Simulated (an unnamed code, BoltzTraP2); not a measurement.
# AgI: deformation potentials from strained cells

What does a small strain do to the gap and valleys of AgI? The cell was relaxed beforehand at this level; its volume lies 12.6 % under that of the starting entry.

Calculated with the unnamed code; DFT LDA, scalar-relativistic, plane waves, PAW.

## (1) The starting structure

Symmetry: Fm-3m, No. 225, cubic system. Conventional cell: a = 5.900 Å, b = 5.900 Å, c = 5.900 Å, α = 90.00°, β = 90.00°, γ = 90.00°. Ag has 6 I at 2.95 Å nearest. Nearest to I lie 6 Ag at 2.95 Å. Farther neighbours and most contacts between anions are not listed.

## (2) Tighter thresholds

The runs that follow take small differences, which need a base closer to rest than an ordinary relaxation gives.

The input, input.yaml:

```yaml
crystal:
  lattice:
    - [0.0, 2.9500071592, 2.9500071592]
    - [2.9500071592, 0.0, 2.9500071592]
    - [2.9500071592, 2.9500071592, 0.0]
  atoms:
    - { symbol: Ag, position: [0.0, 0.0, 0.0] }
    - { symbol: I, position: [0.5, 0.5, 0.5] }
kpoints:
  mp_grid: { grid: [10, 10, 10] }
hamiltonian:
  xc: lda
scf:
  occupations: { method: gaussian, width: 0.01 }
output:
  forces: true
  stress: true
  eigenvalues: true
relax:
  adjacent_minimum: "off"
  f_tol: 0.001
  max_steps: 60
  cell: { stress_tol: 0.01 }
```

Launch:

```
dft run input.yaml --threads 2 --pin off --max-ram 5120MiB --backend cpu --events-out ev --progress --plain --runs-dir out
```

Numbers of over 12 decimals in the logs are rounded to 6 here.

Log:

```text
Engine: dft, x86_64-unknown-linux-gnu
Pseudopotentials: kind: paw
Pseudopotential: Ag, paw, valence charge 19, recommended cutoff 420 eV (normal), Ag.paw
Pseudopotential: I, paw, valence charge 17, recommended cutoff 420 eV (normal), I.paw
Functional definition: SPW92
  exchange = slater_x
  correlation = pw_c
Crystal: 2 atoms, lattice volume = 51.345 Å³
Basis set: ecut = 420 eV, 965 PW (Γ)
[...]
--- Relaxed structure (2 steps of the walk, 2 accepted, 1 SCFs on fresh bases) ---
  F+E_penalty+E_count = -14814.23635203 eV   max|allowed force component| = 4.010e-30 eV/Å   (the final SCF, on the basis selected at the relaxed cell)
  cell:  # Å, volume = 51.3200 Å³
    - [0, 2.949527, 2.949527]
    - [2.949527, 0, 2.949527]
    - [2.949527, 2.949527, 0]
  atoms:
    - { symbol: Ag, position: [0, 0, 0] }
    - { symbol: I, position: [0.5, 0.5, 0.5] }
[key lines of the parts left out:]
SCF converged after 5 iterations
Free energy (F): -14814.236352 eV
Fermi energy:    11.027506 eV
P = ⅓ Tr σ = 0.0098 GPa (0.098 kbar)
```

Wall time 4.3 s (2 threads of Intel Xeon Platinum 8259CL at 2.50GHz (Skylake/Cascade Lake), shared host); peak memory 0.43 GiB.

Little changed from the start: no atom moved by 0.005 Å and no cell edge by 0.1 %.

This step gave:

- free energy: -14814.2364 eV
- pressure: 0.009801 GPa
- energy per atom: -7407.1182 eV
- volume per atom: 25.66 Å³
- VBM k: 0, 0, -0.5
- CBM k: 0, -0.5, -0.5
- gap on the ground-state mesh: 0.1561 eV
- direct gap on the ground-state mesh: 2.547 eV

## (3) Effective masses

The curvature is taken from levels at small steps around each extremum, in 13 directions and at two step lengths.

The input, input.yaml:

```yaml
crystal:
  lattice:
    - [0.0, 2.9495266963, 2.9495266963]
    - [2.9495266963, 0.0, 2.9495266963]
    - [2.9495266963, 2.9495266963, 0.0]
  atoms:
    - { symbol: Ag, position: [0.0, 0.0, 0.0] }
    - { symbol: I, position: [0.5, 0.5, 0.5] }
kpoints:
  mp_grid: { grid: [10, 10, 10] }
hamiltonian:
  xc: lda
scf:
  occupations: { method: gaussian, width: 0.01 }
  n_extra_bands: 8
output:
  eigenvalues: true
  eigenstates:
    kpoints:
      - [0.0, -0.5, -0.5]
      - [0.0, -0.496244546, -0.496244546]
      - [0.003755454, -0.5, -0.496244546]
      - [0.003755454, -0.496244546, -0.5]
      - [0.002655507, -0.497344493, -0.494688986]
      - [-0.002655507, -0.497344493, -0.5]
      - [0.002655507, -0.494688986, -0.497344493]
      - [-0.002655507, -0.5, -0.497344493]
      [... 151 more points cut here ...]
checkpoint:
  read: start.run
  write: ck
  compress: false
  write_wavefunctions: false
  write_every: 100000
```

Log:

```text
[...]
Crystal: 2 atoms, lattice volume = 51.320 Å³
Basis set: ecut = 420 eV, 965 PW (Γ)
Bands: 26, of which v1, the nominal top of the filled ones, is band 18 counted from 1 (17 counted from 0)
Symmetry: 48 space group operations
[...]
k-points: 47 of 1000
[...]
--- Band table (eV; the first three rows and the last of 47) ---
  k-point 0: bands = [... 14 lower, 7.2011, 9.2895, 9.2895, 9.2895, 11.8363, 19.0636, 19.0636, 19.0636, ... 4 higher]
  k-point 1: bands = [... 14 lower, 7.2226, 8.7099, 9.4885, 9.4885, 12.5291, 18.0575, 18.8486, 18.8486, ... 4 higher]
  k-point 2: bands = [... 14 lower, 7.2913, 8.0371, 9.9350, 9.9350, 13.6149, 17.1346, 17.8887, 17.8887, ... 4 higher]
  k-point 46: bands = [... 14 lower, 7.7348, 7.8206, 7.9592, 8.4949, 13.5906, 17.2501, 17.2632, 18.4930, ... 4 higher]
[key lines of the parts left out:]
SCF converged after 2 iterations
Free energy (F): -14814.236352 eV
Fermi energy:    11.027508 eV
```

Wall time 3.9 s (2 threads); peak memory 0.43 GiB.

Numbers from this step:

| Property | Result |
| --- | --- |
| gap | 0.1561 eV |
| least direct gap at the extrema | 2.547 eV |

Principal masses from central differences at 0.008 and 0.03 1/Å; none where several bands meet, where no mass tensor could be fitted or where the gap at the point is too small for a parabola. Band extrema:

```tsv
band	point	k1	k2	k3	valleys in the zone	degeneracy	E - E_VBM (eV)	direct gap there (eV)	m1 (m_e)	m2 (m_e)	m3 (m_e)	DOS mass of one valley (m_e)	conductivity mass (m_e)	non-parabolicity (1/eV)
conduction	X	0	-0.5	-0.5	3	1	0.1561	3.148	0.2	0.2	0.45	0.262	0.246	-
conduction	Γ	0	0	0	1	1	0.8871	2.547	0.144	0.144	0.144	0.144	0.144	-
valence	L	0	0	-0.5	4	2	0	2.887	-	-	-	-	-	-
```

The refined gap is 0.156 eV, within a few meV of the value on the ground-state mesh. Spin–orbit coupling is left out, and with these heavy atoms it can move the edges and change the masses.

## (4) Strained cell: uniform, +0.5 %

Uniform scaling of the cell gives the volume potentials and the stiffness against it.

The cell differs from the one that the last finished run ended in (a 4.171 → 4.192 Å, b 4.171 → 4.192 Å, c 4.171 → 4.192 Å).

The input, input.yaml:

```yaml
crystal:
  lattice:
    - [0.0, 2.9642743297, 2.9642743297]
    - [2.9642743297, 0.0, 2.9642743297]
    - [2.9642743297, 2.9642743297, 0.0]
  atoms:
    - { symbol: Ag, position: [0.0, 0.0, 0.0] }
    - { symbol: I, position: [0.5, 0.5, 0.5] }
kpoints:
  mp_grid: { grid: [8, 8, 8] }
hamiltonian:
  xc: lda
scf:
  occupations: { method: gaussian, width: 0.01 }
  n_extra_bands: 7
output:
  forces: true
  stress: true
  eigenvalues: true
  eigenstates:
    kpoints:
      - [0.0, 0.5, 0.5]
      - [0.5, 0.0, 0.5]
      - [0.5, 0.5, 0.0]
      - [0.0, 0.5, 0.0]
      - [0.5, 0.0, 0.0]
      - [0.0, 0.0, 0.5]
      - [0.5, 0.5, 0.5]
  write_potential: true
  volumetric_format: npy
```

Log:

```text
[...]
Crystal: 2 atoms, lattice volume = 52.094 Å³
Basis set: ecut = 420 eV, 965 PW (Γ)
Bands: 25, of which v1, the nominal top of the filled ones, is band 18 counted from 1 (17 counted from 0)
Symmetry: 48 space group operations
[...]
k-points: 29 of 512
[...]
k-point 0: bands = [... 14 lower, 6.9907, 9.0428, 9.0428, 9.0428, 11.5187, 18.7810, 18.7810, 18.7810, ... 3 higher]
  k-point 1: bands = [... 14 lower, 7.0247, 8.2598, 9.3320, 9.3320, 12.4865, 17.5178, 18.3721, 18.3721, ... 3 higher]
  k-point 2: bands = [... 14 lower, 7.1199, 7.6754, 9.9131, 9.9131, 13.6603, 16.6224, 17.0892, 17.0892, ... 3 higher]
  k-point 28: bands = [... 14 lower, 7.4990, 7.6756, 7.6756, 8.2803, 13.7532, 16.4197, 17.5404, 17.5404, ... 3 higher]
[key lines of the parts left out:]
SCF converged after 6 iterations
Free energy (F): -14814.233893 eV
Fermi energy:    10.757215 eV
P = ⅓ Tr σ = -0.7842 GPa (-7.842 kbar)
```

Run time: 1.6 s. Hardware: 2 threads; peak memory 0.39 GiB; 2.8 s of CPU time.

From the run's Fermi level; bands 1 to 18 are filled. Levels at the listed points:

```tsv
k1	k2	k3	band 16 (eV)	band 17 (eV)	band 18 (eV)	band 19 (eV)	band 20 (eV)	band 21 (eV)
0	0.5	0.5	-3.128	-3.013	-3.013	0.0991	5.205	9.489
0.5	0	0.5	-3.128	-3.013	-3.013	0.0991	5.205	9.489
0.5	0.5	0	-3.128	-3.013	-3.013	0.0991	5.205	9.489
0	0.5	0	-3.121	-0.0996	-0.0996	2.831	4.909	4.909
0.5	0	0	-3.121	-0.0996	-0.0996	2.831	4.909	4.909
0	0	0.5	-3.121	-0.0996	-0.0996	2.831	4.909	4.909
0.5	0.5	0.5	-3.121	-0.0996	-0.0996	2.831	4.909	4.909
```

The pressure is -0.78 GPa.

The run ends at a pressure of -0.78 GPa.

## (5) Strained cell: uniform, -0.5 %

The opposite sign, so that central differences cancel the even orders.

The cell differs from the one that the last finished run ended in (a 4.192 → 4.150 Å, b 4.192 → 4.150 Å, c 4.192 → 4.150 Å).

input.yaml: that of step 4 with these lines changed.

```diff
@@ -2,5 +2,5 @@
   lattice:
-    - [0.0, 2.9642743297, 2.9642743297]
-    - [2.9642743297, 0.0, 2.9642743297]
-    - [2.9642743297, 2.9642743297, 0.0]
+    - [0.0, 2.9347790628, 2.9347790628]
+    - [2.9347790628, 0.0, 2.9347790628]
+    - [2.9347790628, 2.9347790628, 0.0]
   atoms:
```

Log:

```text
[...]
Crystal: 2 atoms, lattice volume = 50.554 Å³
Basis set: ecut = 420 eV, 965 PW (Γ)
Bands: 25, of which v1, the nominal top of the filled ones, is band 18 counted from 1 (17 counted from 0)
Symmetry: 48 space group operations
[...]
k-points: 29 of 512
[...]
k-point 0: bands = [... 14 lower, 7.4151, 9.5423, 9.5423, 9.5423, 12.1623, 19.3524, 19.3524, 19.3524, ... 3 higher]
  k-point 1: bands = [... 14 lower, 7.4517, 8.7445, 9.8470, 9.8470, 13.1451, 18.0565, 18.9491, 18.9491, ... 3 higher]
  k-point 2: bands = [... 14 lower, 7.5539, 8.1413, 10.4592, 10.4592, 14.2932, 17.2291, 17.6442, 17.6442, ... 3 higher]
  k-point 28: bands = [... 14 lower, 7.9754, 8.1292, 8.1292, 8.7418, 14.3896, 16.9954, 18.1133, 18.1133, ... 3 higher]
[key lines of the parts left out:]
SCF converged after 6 iterations
Free energy (F): -14814.233630 eV
Fermi energy:    11.304125 eV
P = ⅓ Tr σ = 0.8944 GPa (8.944 kbar)
```

It took 1.6 s on 2 threads; peak memory 0.39 GiB; 2.8 s of CPU time.

From the run's Fermi level; bands 1 to 18 are filled. Levels at the listed points:

```tsv
k1	k2	k3	band 16 (eV)	band 17 (eV)	band 18 (eV)	band 19 (eV)	band 20 (eV)	band 21 (eV)
0	0.5	0.5	-3.187	-3.128	-3.128	0.0556	5.173	9.682
0.5	0	0.5	-3.187	-3.128	-3.128	0.0556	5.173	9.682
0.5	0.5	0	-3.187	-3.128	-3.128	0.0556	5.173	9.682
0	0.5	0	-3.207	-0.0565	-0.0565	2.785	4.872	4.872
0.5	0	0	-3.207	-0.0565	-0.0565	2.785	4.872	4.872
0	0	0.5	-3.207	-0.0565	-0.0565	2.785	4.872	4.872
0.5	0.5	0.5	-3.207	-0.0565	-0.0565	2.785	4.872	4.872
```

The pressure is 0.89 GPa.

The run ends at a pressure of 0.89 GPa.

## (6) Strained cell: along z, +0.5 %

A stretch along z lowers the symmetry: it can split degenerate edges and shift valleys on the z axis against those on x and y.

The cell differs from the one that the last finished run ended in (a 4.150 → 4.182 Å, b 4.150 → 4.182 Å, c 4.150 → 4.171 Å).

input.yaml: that of step 5 with these lines changed.

```diff
@@ -2,5 +2,5 @@
   lattice:
-    - [0.0, 2.9347790628, 2.9347790628]
-    - [2.9347790628, 0.0, 2.9347790628]
-    - [2.9347790628, 2.9347790628, 0.0]
+    - [0.0, 2.9495266963, 2.9642743297]
+    - [2.9495266963, 0.0, 2.9642743297]
+    - [2.9495266963, 2.9495266963, 0.0]
   atoms:
```

Log:

```text
[...]
Crystal: 2 atoms, lattice volume = 51.577 Å³
Basis set: ecut = 420 eV, 965 PW (Γ)
Bands: 25, of which v1, the nominal top of the filled ones, is band 18 counted from 1 (17 counted from 0)
Symmetry: 16 space group operations
[...]
k-points: 59 of 512
[...]
k-point 0: bands = [... 14 lower, 7.1351, 9.1999, 9.1999, 9.2212, 11.7300, 18.9584, 18.9746, 18.9746, ... 3 higher]
  k-point 1: bands = [... 14 lower, 7.1690, 8.4190, 9.4982, 9.5047, 12.7029, 17.6948, 18.5356, 18.5887, ... 3 higher]
  k-point 2: bands = [... 14 lower, 7.2652, 7.8288, 10.0880, 10.0975, 13.8691, 16.8189, 17.2440, 17.3028, ... 3 higher]
  k-point 58: bands = [... 14 lower, 7.5189, 7.7894, 7.8969, 7.8969, 11.0347, 16.1505, 20.4680, 20.9928, ... 3 higher]
[key lines of the parts left out:]
SCF converged after 6 iterations
Free energy (F): -14814.235458 eV
Fermi energy:    10.942548 eV
P = ⅓ Tr σ = -0.2527 GPa (-2.527 kbar)
```

The job ended after 2.4 s (2 threads; peak memory 0.43 GiB).

From the run's Fermi level; bands 1 to 18 are filled. Levels at the listed points:

```tsv
k1	k2	k3	band 16 (eV)	band 17 (eV)	band 18 (eV)	band 19 (eV)	band 20 (eV)	band 21 (eV)
0	0.5	0.5	-3.152	-3.082	-3.042	0.0731	5.18	9.559
0.5	0	0.5	-3.152	-3.082	-3.042	0.0731	5.18	9.559
0.5	0.5	0	-3.153	-3.046	-3.046	0.0922	5.208	9.525
0	0.5	0	-3.155	-0.1081	-0.0736	2.811	4.869	4.915
0.5	0	0	-3.155	-0.1081	-0.0736	2.811	4.869	4.915
0	0	0.5	-3.155	-0.1081	-0.0736	2.811	4.869	4.915
0.5	0.5	0.5	-3.155	-0.1081	-0.0736	2.811	4.869	4.915
```

The run ends at a pressure of -0.25 GPa.

## (7) Strained cell: along z, -0.5 %

The opposite sign, so that central differences cancel the even orders.

The cell differs from the one that the last finished run ended in (a 4.182 → 4.161 Å, b 4.182 → 4.161 Å, γ 59.8 → 60.2°).

input.yaml: that of step 6 with these lines changed.

```diff
@@ -2,4 +2,4 @@
   lattice:
-    - [0.0, 2.9495266963, 2.9642743297]
-    - [2.9495266963, 0.0, 2.9642743297]
+    - [0.0, 2.9495266963, 2.9347790628]
+    - [2.9495266963, 0.0, 2.9347790628]
     - [2.9495266963, 2.9495266963, 0.0]
```

Log:

```text
[...]
Crystal: 2 atoms, lattice volume = 51.063 Å³
Basis set: ecut = 420 eV, 965 PW (Γ)
Bands: 25, of which v1, the nominal top of the filled ones, is band 18 counted from 1 (17 counted from 0)
Symmetry: 16 space group operations
[...]
k-points: 59 of 512
[...]
k-point 0: bands = [... 14 lower, 7.2812, 9.3588, 9.3808, 9.3808, 11.9445, 19.1543, 19.1543, 19.1703, ... 3 higher]
  k-point 1: bands = [... 14 lower, 7.3116, 8.5806, 9.6698, 9.6764, 12.9224, 17.8744, 18.7276, 18.7812, ... 3 higher]
  k-point 2: bands = [... 14 lower, 7.4099, 7.9841, 10.2700, 10.2795, 14.0801, 17.0213, 17.4256, 17.4911, ... 3 higher]
  k-point 58: bands = [... 14 lower, 7.6673, 7.9531, 8.0191, 8.0191, 11.1768, 16.2849, 20.7582, 21.2007, ... 3 higher]
[key lines of the parts left out:]
SCF converged after 6 iterations
Free energy (F): -14814.235378 eV
Fermi energy:    11.121905 eV
P = ⅓ Tr σ = 0.3067 GPa (3.067 kbar)
```

Wall time 2.4 s (2 threads); peak memory 0.42 GiB; 4.4 s of CPU time.

From the run's Fermi level; bands 1 to 18 are filled. Levels at the listed points:

```tsv
k1	k2	k3	band 16 (eV)	band 17 (eV)	band 18 (eV)	band 19 (eV)	band 20 (eV)	band 21 (eV)
0	0.5	0.5	-3.17	-3.107	-3.066	0.0744	5.191	9.604
0.5	0	0.5	-3.17	-3.107	-3.066	0.0744	5.191	9.604
0.5	0.5	0	-3.169	-3.103	-3.103	0.0549	5.163	9.636
0	0.5	0	-3.18	-0.0909	-0.0562	2.798	4.859	4.906
0.5	0	0	-3.18	-0.0909	-0.0562	2.798	4.859	4.906
0	0	0.5	-3.18	-0.0909	-0.0562	2.798	4.859	4.906
0.5	0.5	0.5	-3.18	-0.0909	-0.0562	2.798	4.859	4.906
```

The run ends at a pressure of 0.31 GPa.

## (8) Strained cell: shear along [111], +0.5 %

A shear along [111] gives the trigonal potential and C44.

The cell differs from the one that the last finished run ended in (a 4.161 → 4.192 Å, b 4.161 → 4.192 Å, c 4.171 → 4.192 Å, α 59.9 → 59.3°, β 59.9 → 59.3°, γ 60.2 → 59.3°).

input.yaml: that of step 7 with these lines changed.

```diff
@@ -2,5 +2,5 @@
   lattice:
-    - [0.0, 2.9495266963, 2.9347790628]
-    - [2.9495266963, 0.0, 2.9347790628]
-    - [2.9495266963, 2.9495266963, 0.0]
+    - [0.029495267, 2.9642743297, 2.9642743297]
+    - [2.9642743297, 0.029495267, 2.9642743297]
+    - [2.9642743297, 2.9642743297, 0.029495267]
   atoms:
```

Log:

```text
[...]
Crystal: 2 atoms, lattice volume = 51.316 Å³
Basis set: ecut = 420 eV, 971 PW (Γ)
Bands: 25, of which v1, the nominal top of the filled ones, is band 18 counted from 1 (17 counted from 0)
Symmetry: 12 space group operations
[...]
k-points: 65 of 512
[...]
k-point 0: bands = [... 14 lower, 7.2095, 9.2197, 9.3275, 9.3275, 11.8362, 18.9418, 19.1277, 19.1277, ... 3 higher]
  k-point 1: bands = [... 14 lower, 7.2425, 8.5162, 9.5416, 9.6164, 12.8134, 17.8081, 18.5863, 18.7103, ... 3 higher]
  k-point 2: bands = [... 14 lower, 7.3433, 7.9154, 10.1575, 10.1980, 13.9659, 16.9349, 17.2980, 17.3977, ... 3 higher]
  k-point 64: bands = [... 14 lower, 7.4767, 7.8370, 10.9630, 10.9630, 13.9099, 16.0116, 16.0116, 17.3207, ... 3 higher]
[key lines of the parts left out:]
SCF converged after 6 iterations
Free energy (F): -14814.235179 eV
Fermi energy:    11.034758 eV
P = ⅓ Tr σ = 0.0210 GPa (0.210 kbar)
```

Elapsed: 2.7 s, on 2 threads; peak memory 0.43 GiB.

(Part 1 of 2 ends here.)

[Launcher and loader lines and one remark on files are left out of these logs.]

[Logs are printed without paths, hosts, clocks, repeated set-up lines and the standing remarks that a program may print on its own settings, such as how far it seeks lower states.]

[Hosts, paths, dates, database ids (printed as entryN), source tags and the programs' standing remarks are cut or masked in the printed files.]
